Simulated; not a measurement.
**YAl3 with a Al vacancy: spectral function in the small cell's zone**

Wanted: the spectral function A(k,E) of YAl3 with a Al vacancy along the parent's path.

Main program and level: unnamed code; DFT, r2SCAN, plane-wave PAW, default files, scalar-relativistic.

Most raw output is cut from this account.

## Step 1: The host crystal

Symmetry: Pm-3m, No. 221, cubic system. Conventional cell: a = 4.240 Å, b = 4.240 Å, c = 4.240 Å, α = 90.00°, β = 90.00°, γ = 90.00°. Y has 12 Al at 3.00 Å nearest. Nearest to Al lie 8 Al at 3.00 Å and 4 Y at 3.00 Å. Farther neighbours are not listed.

Coordinates:

```cif
data_structure
_symmetry_space_group_name_H-M 'Pm-3m'
_symmetry_Int_Tables_number 221
_cell_length_a 4.2400
_cell_length_b 4.2400
_cell_length_c 4.2400
_cell_angle_alpha 90.000
_cell_angle_beta 90.000
_cell_angle_gamma 90.000
_cell_volume 76.23
loop_
_atom_site_label
_atom_site_type_symbol
_atom_site_symmetry_multiplicity
_atom_site_Wyckoff_symbol
_atom_site_fract_x
_atom_site_fract_y
_atom_site_fract_z
_atom_site_occupancy
Y1 Y 1 a 0.00000 0.00000 0.00000 1
Al1 Al 3 c 0.50000 0.00000 0.50000 1
```

## Step 2: The host crystal

The perfect host is the reference for the supercell.

input.yaml

```yaml
crystal:
  lattice:
    - [4.24003056, 0.0, 0.0]
    - [0.0, 4.24003056, 0.0]
    - [0.0, 0.0, 4.24003056]
  atoms:
    - { symbol: "Y", position: [0.0, 0.0, 0.0] }
    - { symbol: Al, position: [0.5, 0.0, 0.5] }
    - { symbol: Al, position: [0.5, 0.5, 0.0] }
    - { symbol: Al, position: [0.0, 0.5, 0.5] }
kpoints:
  mp_grid: { grid: [10, 10, 10] }
  band_path:
    path:
      - [[0.0, 0.0, 0.0], [0.0, 0.5, 0.0], [0.5, 0.5, 0.0], [0.0, 0.0, 0.0], [0.5, 0.5, 0.5], [0.0, 0.5, 0.0]]
      - [[0.5, 0.5, 0.5], [0.5, 0.5, 0.0]]
    npoints: 11
scf:
  occupations: { method: fermi_dirac, width: 0.05 }
  n_extra_bands: 12
hamiltonian:
  xc: r2scan
  pseudopotentials: { kind: paw }
output:
  forces: true
  stress: true
  dos:
    projected: true
    de: 0.05
    e_range: [-30, 12]
    nscf_kmesh: { grid: [14, 14, 14] }
  fatbands: true
```

Started as:

```bash
> dft run input.yaml --threads 4 --pin off --max-ram 10240MiB --backend cpu --events-out ev --progress --plain --runs-dir out
```

Run time: 7.1 s. Hardware: 4 threads of Arm Neoverse V2, shared host; peak memory 0.53 GiB; 26 s of CPU time.

This step gave:

```yaml
free_energy: -5482.7403 eV
energy_at_zero_smearing: -5482.7365 eV
smearing_term_ts: 0.007555 eV
fermi_energy: 9.219 eV
symmetry_operations: 48
pressure: 0.1764 GPa
zero_of_energy: Fermi level
share_of_occupied_states_in_no_projected_shell: 0.0058 of the occupied states in the window
dos_at_the_fermi_level: 1.194 states/eV/cell
```

The electronic bands at the labelled points (eV, zero at the Fermi level; # counts the bands kept):

```csv
point,#3,#4,#5,#6,#7,#8,#9,#10
Γ,-3.01,-1.69,-1.69,-1.69,1.83,1.83,1.83,1.87
0.45 of the way,-2.63,-1.79,-1.79,-0.50,1.38,1.38,2.04,2.29
X,-1.96,-1.96,-1.76,0.30,1.22,1.22,1.67,2.39
0.45 of the way,-3.73,-2.46,-1.59,0.03,1.08,1.31,2.85,3.01
M,-5.42,-4.31,-0.70,-0.70,1.03,1.59,3.13,3.21
0.45 of the way,-4.83,-1.85,-1.57,0.03,0.06,1.53,3.30,3.68
Γ,-3.01,-1.69,-1.69,-1.69,1.83,1.83,1.83,1.87
0.55 of the way,-4.58,-3.79,-1.57,-1.57,0.48,2.79,2.79,3.13
R,-5.16,-4.44,-2.53,-2.53,-2.53,1.92,4.10,4.10
0.55 of the way,-3.95,-2.64,-2.28,-1.77,0.40,3.03,3.25,3.69
X,-1.96,-1.96,-1.76,0.30,1.22,1.22,1.67,2.39
jump to R,-5.16,-4.44,-2.53,-2.53,-2.53,1.92,4.10,4.10
0.45 of the way,-5.28,-3.45,-2.46,-1.89,-1.89,2.93,3.96,4.58
M,-5.42,-4.31,-0.70,-0.70,1.03,1.59,3.13,3.21
```

Of the projections kept (Y s, Y d, Al s, Al p, not projected), the largest for each band there; the rest of the weight can lie on other orbitals:

```csv
point,#3,#4,#5,#6,#7,#8,#9,#10
Γ,Y d 0.62,Al p 0.97,Al p 0.97,Al p 0.97,Y d 0.90,Y d 0.90,Y d 0.90,Y s 0.44
X,Al p 0.61,Al p 0.61,Y d 0.64,Al s 0.98,Al p 0.93,Al p 0.93,not projected 0.36,Y d 0.96
M,Al s 0.52,Al p 0.69,Y d 0.54,Y d 0.54,Al p 0.95,Al p 0.46,Y d 0.70,Al p 0.45
Γ,Y d 0.62,Al p 0.97,Al p 0.97,Al p 0.97,Y d 0.90,Y d 0.90,Y d 0.90,Y s 0.44
R,Al s 0.55,Al p 1.00,Al p 0.94,Al p 0.94,Al p 0.94,Y s 0.97,Y d 0.99,Y d 0.99
X,Al p 0.61,Al p 0.61,Y d 0.64,Al s 0.98,Al p 0.93,Al p 0.93,not projected 0.36,Y d 0.96
```

The DOS has structure finer than the step of the table below, so its rows give means over 1 eV, whole bins alone (the curve runs from -24.4 to 7.33 eV). Peaks (eV: height): total -22.8: 31.1; Al 3p -1.8: 2.06, 1.0: 1.39, 5.5: 1.28, 7.2: 1.29; Y 4d -1.8: 1.26, 1.0: 0.896, 4.0: 1.69, 5.5: 0.910; Al 3s -5.2: 0.817, 5.4: 0.516, 5.9: 0.536, 6.1: 0.542; Y 5s 3.0: 0.502, 3.7: 0.209, 6.1: 0.135, 7.2: 0.123.

* holds the states left over by the projection beside any projected weight of its own. The DOS by E, zero at the Fermi level; means over each step; values in states/eV/cell:

```csv
E (eV),total,Al 3p,Y 4d,Al 3s,Y 5s,Y 5p*,Y 4p
-23,6.00,0.174,0.00347,0.0297,0.00253,0,5.79
-22,0,0,0,0,0,0,0
-21,0,0,0,0,0,0,0
-20,0,0,0,0,0,0,0
-19,0,0,0,0,0,0,0
-18,0,0,0,0,0,0,0
-17,0,0,0,0,0,0,0
-16,0,0,0,0,0,0,0
-15,0,0,0,0,0,0,0
-14,0,0,0,0,0,0,0
-13,0,0,0,0,0,0,0
-12,0,0,0,0,0,0,0
-11,0,0,0,0,0,0,0
-10,0.0839,0.0101,1.2e-4,0.0456,0.0276,5.0e-4,0
-9,0.441,0.133,0.00622,0.207,0.0879,0.00747,0
-8,0.815,0.349,0.0454,0.340,0.0576,0.0230,0
-7,0.774,0.364,0.106,0.254,0.0345,0.0152,0
-6,0.976,0.456,0.116,0.320,0.0609,0.0239,0
-5,1.53,0.562,0.299,0.604,0.0248,0.0414,0
-4,1.08,0.486,0.252,0.298,0.0183,0.0221,0
-3,1.58,0.946,0.350,0.215,0.0384,0.0340,0
-2,2.78,1.75,0.837,0.120,0.0159,0.0608,0
-1,1.37,0.727,0.538,0.0730,0.00633,0.0297,0
0,1.14,0.542,0.422,0.123,0.0143,0.0431,0
1,1.95,0.874,0.580,0.335,0.0298,0.126,0
2,1.75,0.655,0.597,0.277,0.0669,0.153,0
3,2.92,0.793,1.22,0.375,0.259,0.269,0
4,2.98,0.883,1.26,0.384,0.124,0.330,0
5,2.66,0.947,0.785,0.455,0.0800,0.395,0
6,2.49,0.939,0.536,0.472,0.0924,0.455,0
```

Maxima picked by a test of local sharpness, so broad peaks and shoulders can be missing; peaks within 0.45 eV of a curve's cut are left out. Valence peaks, by row:

```csv
photon energy (eV),binding energy (eV),height (% of the maximum within 13 eV),main shell,its share (%)
21.2,7,14.09,Y 4d,84.7
21.2,5.1,37.7,Y 4d,86.62
21.2,3.1,39.08,Y 4d,93.77
21.2,1.8,100,Y 4d,97.62
21.2,0.6,51.14,Y 4d,97.84
60,22.8,925.1,Y 4p,97.78
60,7.85,40.52,Al 3s,56.78
60,5.15,73.92,Al 3s,57.48
60,3.2,59.24,Al 3p,57.91
60,1.85,100,Al 3p,69.42
900,22.8,4082,Y 4p,99.79
900,7.8,33.42,Al 3s,69.59
900,5.15,75.25,Al 3s,57.64
900,3.15,53.47,Y 4d,53.62
900,1.8,100,Y 4d,76.66
900,0.6,49.95,Y 4d,78.66
1487,22.8,6655,Y 4p,99.85
1487,7.85,44.12,Al 3s,75.71
1487,5.15,93.32,Al 3s,66.09
1487,3.2,59.68,Y 4d,46.74
1487,1.8,100,Y 4d,75.49
1487,0.6,50.85,Y 4d,76.1
5950,22.8,9167,Y 4p,99.89
5950,7.95,58.06,Al 3s,78.95
5950,5.15,100,Al 3s,85.05
5950,3.3,49.93,Al 3s,64.6
5950,1.85,45.08,Y 4d,50.58
5950,0.6,24.55,Y 4d,48.11
```

The spectra weight each projected shell by its atomic cross section (Dirac–Hartree–Slater) and angular factor, for linear light with the analyser at 10° from the polarisation. Broadening, on top of any smearing of the DOS itself: a Gaussian of 0.15 eV and a Lorentzian of 0.2 eV plus 0 times the binding energy (full widths), Fermi edge at 300 K. Curves are cut 10 eV under the photon energy, above any shell that the free atom's threshold puts out of reach, or at the lower edge of the window: 11.2 eV at 21.2 eV, 24.4 eV at 60 eV, 24.4 eV at 900 eV, 24.4 eV at 1486.7 eV and 24.4 eV at 5950 eV. Dipole terms alone, which is rough above 3 keV; no background, satellites or final-state effects.

How the area divides among the shells (%):

```csv
shell,21.2 eV,60 eV,900 eV,1486.7 eV,5950 eV
Y 4p,0.0,44.3,79.2,84.4,89.2
Y 4d,92.4,7.7,10.2,6.5,1.5
Al 3s,5.5,18.8,7.6,7.1,7.5
Al 3p,1.6,28.5,2.4,1.3,0.3
```

At the Fermi level the DOS is 1.19 states/eV a cell, and on the broadened curves Al 3p holds 47 % of the total there.

## Step 3: Relaxation

System of this step: Y8Al23. The cell holds 31 atoms: 8 Y and 23 Al. Its edges and angles: a = 8.480 Å, b = 8.480 Å, c = 8.480 Å, α = 90.0°, β = 90.0°, γ = 90.0°. It derives from YAl3. How the cell was made: vacancy; removed: Al. Nearest the centre at fractional (0.750, 0.250, 0.000): Al28 at 3.00 Å, Y5 at 3.00 Å, Y7 at 3.00 Å, Al15 at 3.00 Å, Al13 at 3.00 Å, Al29 at 3.00 Å, Y1 at 3.00 Å, Al24 at 3.00 Å.

Atoms near a foreign or missing neighbour move off the ideal sites, so they are relaxed first.

input.yaml

```yaml
crystal:
  lattice:
    - [8.48006112, 0.0, 0.0]
    - [0.0, 8.48006112, 0.0]
    - [0.0, 0.0, 8.48006112]
  atoms:
    - { symbol: "Y", position: [0.0, 0.0, 0.0] }
    - { symbol: "Y", position: [0.0, 0.0, 0.5] }
    - { symbol: "Y", position: [0.0, 0.5, 0.0] }
    - { symbol: "Y", position: [0.0, 0.5, 0.5] }
    - { symbol: "Y", position: [0.5, 0.0, 0.0] }
    - { symbol: "Y", position: [0.5, 0.0, 0.5] }
    - { symbol: "Y", position: [0.5, 0.5, 0.0] }
    - { symbol: "Y", position: [0.5, 0.5, 0.5] }
    - { symbol: Al, position: [0.25, 0.0, 0.25] }
    - { symbol: Al, position: [0.25, 0.0, 0.75] }
    - { symbol: Al, position: [0.25, 0.5, 0.25] }
    - { symbol: Al, position: [0.25, 0.5, 0.75] }
    - { symbol: Al, position: [0.75, 0.0, 0.25] }
    - { symbol: Al, position: [0.75, 0.0, 0.75] }
    - { symbol: Al, position: [0.75, 0.5, 0.25] }
    - { symbol: Al, position: [0.75, 0.5, 0.75] }
    - { symbol: Al, position: [0.25, 0.25, 0.0] }
    - { symbol: Al, position: [0.25, 0.25, 0.5] }
    - { symbol: Al, position: [0.25, 0.75, 0.0] }
    - { symbol: Al, position: [0.25, 0.75, 0.5] }
    - { symbol: Al, position: [0.75, 0.25, 0.5] }
    - { symbol: Al, position: [0.75, 0.75, 0.0] }
    - { symbol: Al, position: [0.75, 0.75, 0.5] }
    - { symbol: Al, position: [0.0, 0.25, 0.25] }
    - { symbol: Al, position: [0.0, 0.25, 0.75] }
    - { symbol: Al, position: [0.0, 0.75, 0.25] }
    - { symbol: Al, position: [0.0, 0.75, 0.75] }
    - { symbol: Al, position: [0.5, 0.25, 0.25] }
    - { symbol: Al, position: [0.5, 0.25, 0.75] }
    - { symbol: Al, position: [0.5, 0.75, 0.25] }
    - { symbol: Al, position: [0.5, 0.75, 0.75] }
kpoints:
  mp_grid: { grid: [4, 4, 4] }
scf:
  occupations: { method: fermi_dirac, width: 0.05 }
  n_extra_bands: 31
hamiltonian:
  xc: r2scan
  pseudopotentials: { kind: paw }
output:
  forces: true
relax:
  f_tol: 0.04
  max_steps: 40
```

The job ended after 63 s (4 threads; peak memory 3.7 GiB).

This run has no spin polarisation although its electron count is odd.

Hardly anything moved in the relaxation; the energy changed by under 0.2 meV an atom.

Numbers from this step:

- free energy: -43320.0328 eV
- energy at zero smearing: -43319.9886 eV
- smearing term TS: 0.08832 eV
- Fermi energy: 8.760 eV
- symmetry operations: 16

[end of part 1 of 2]

[Logs are printed without paths, hosts, clocks, repeated set-up lines and the standing remarks that a program may print on its own settings, such as how far it seeks lower states.]

[Hosts, paths, dates, database ids (printed as entryN), source tags and the programs' standing remarks are cut or masked in the printed files.]

[Maps of the electrostatic potential energy from the program leave out the sawtooth potential of an applied field or a dipole correction, so their vacuum need not be flat; work functions include it.]
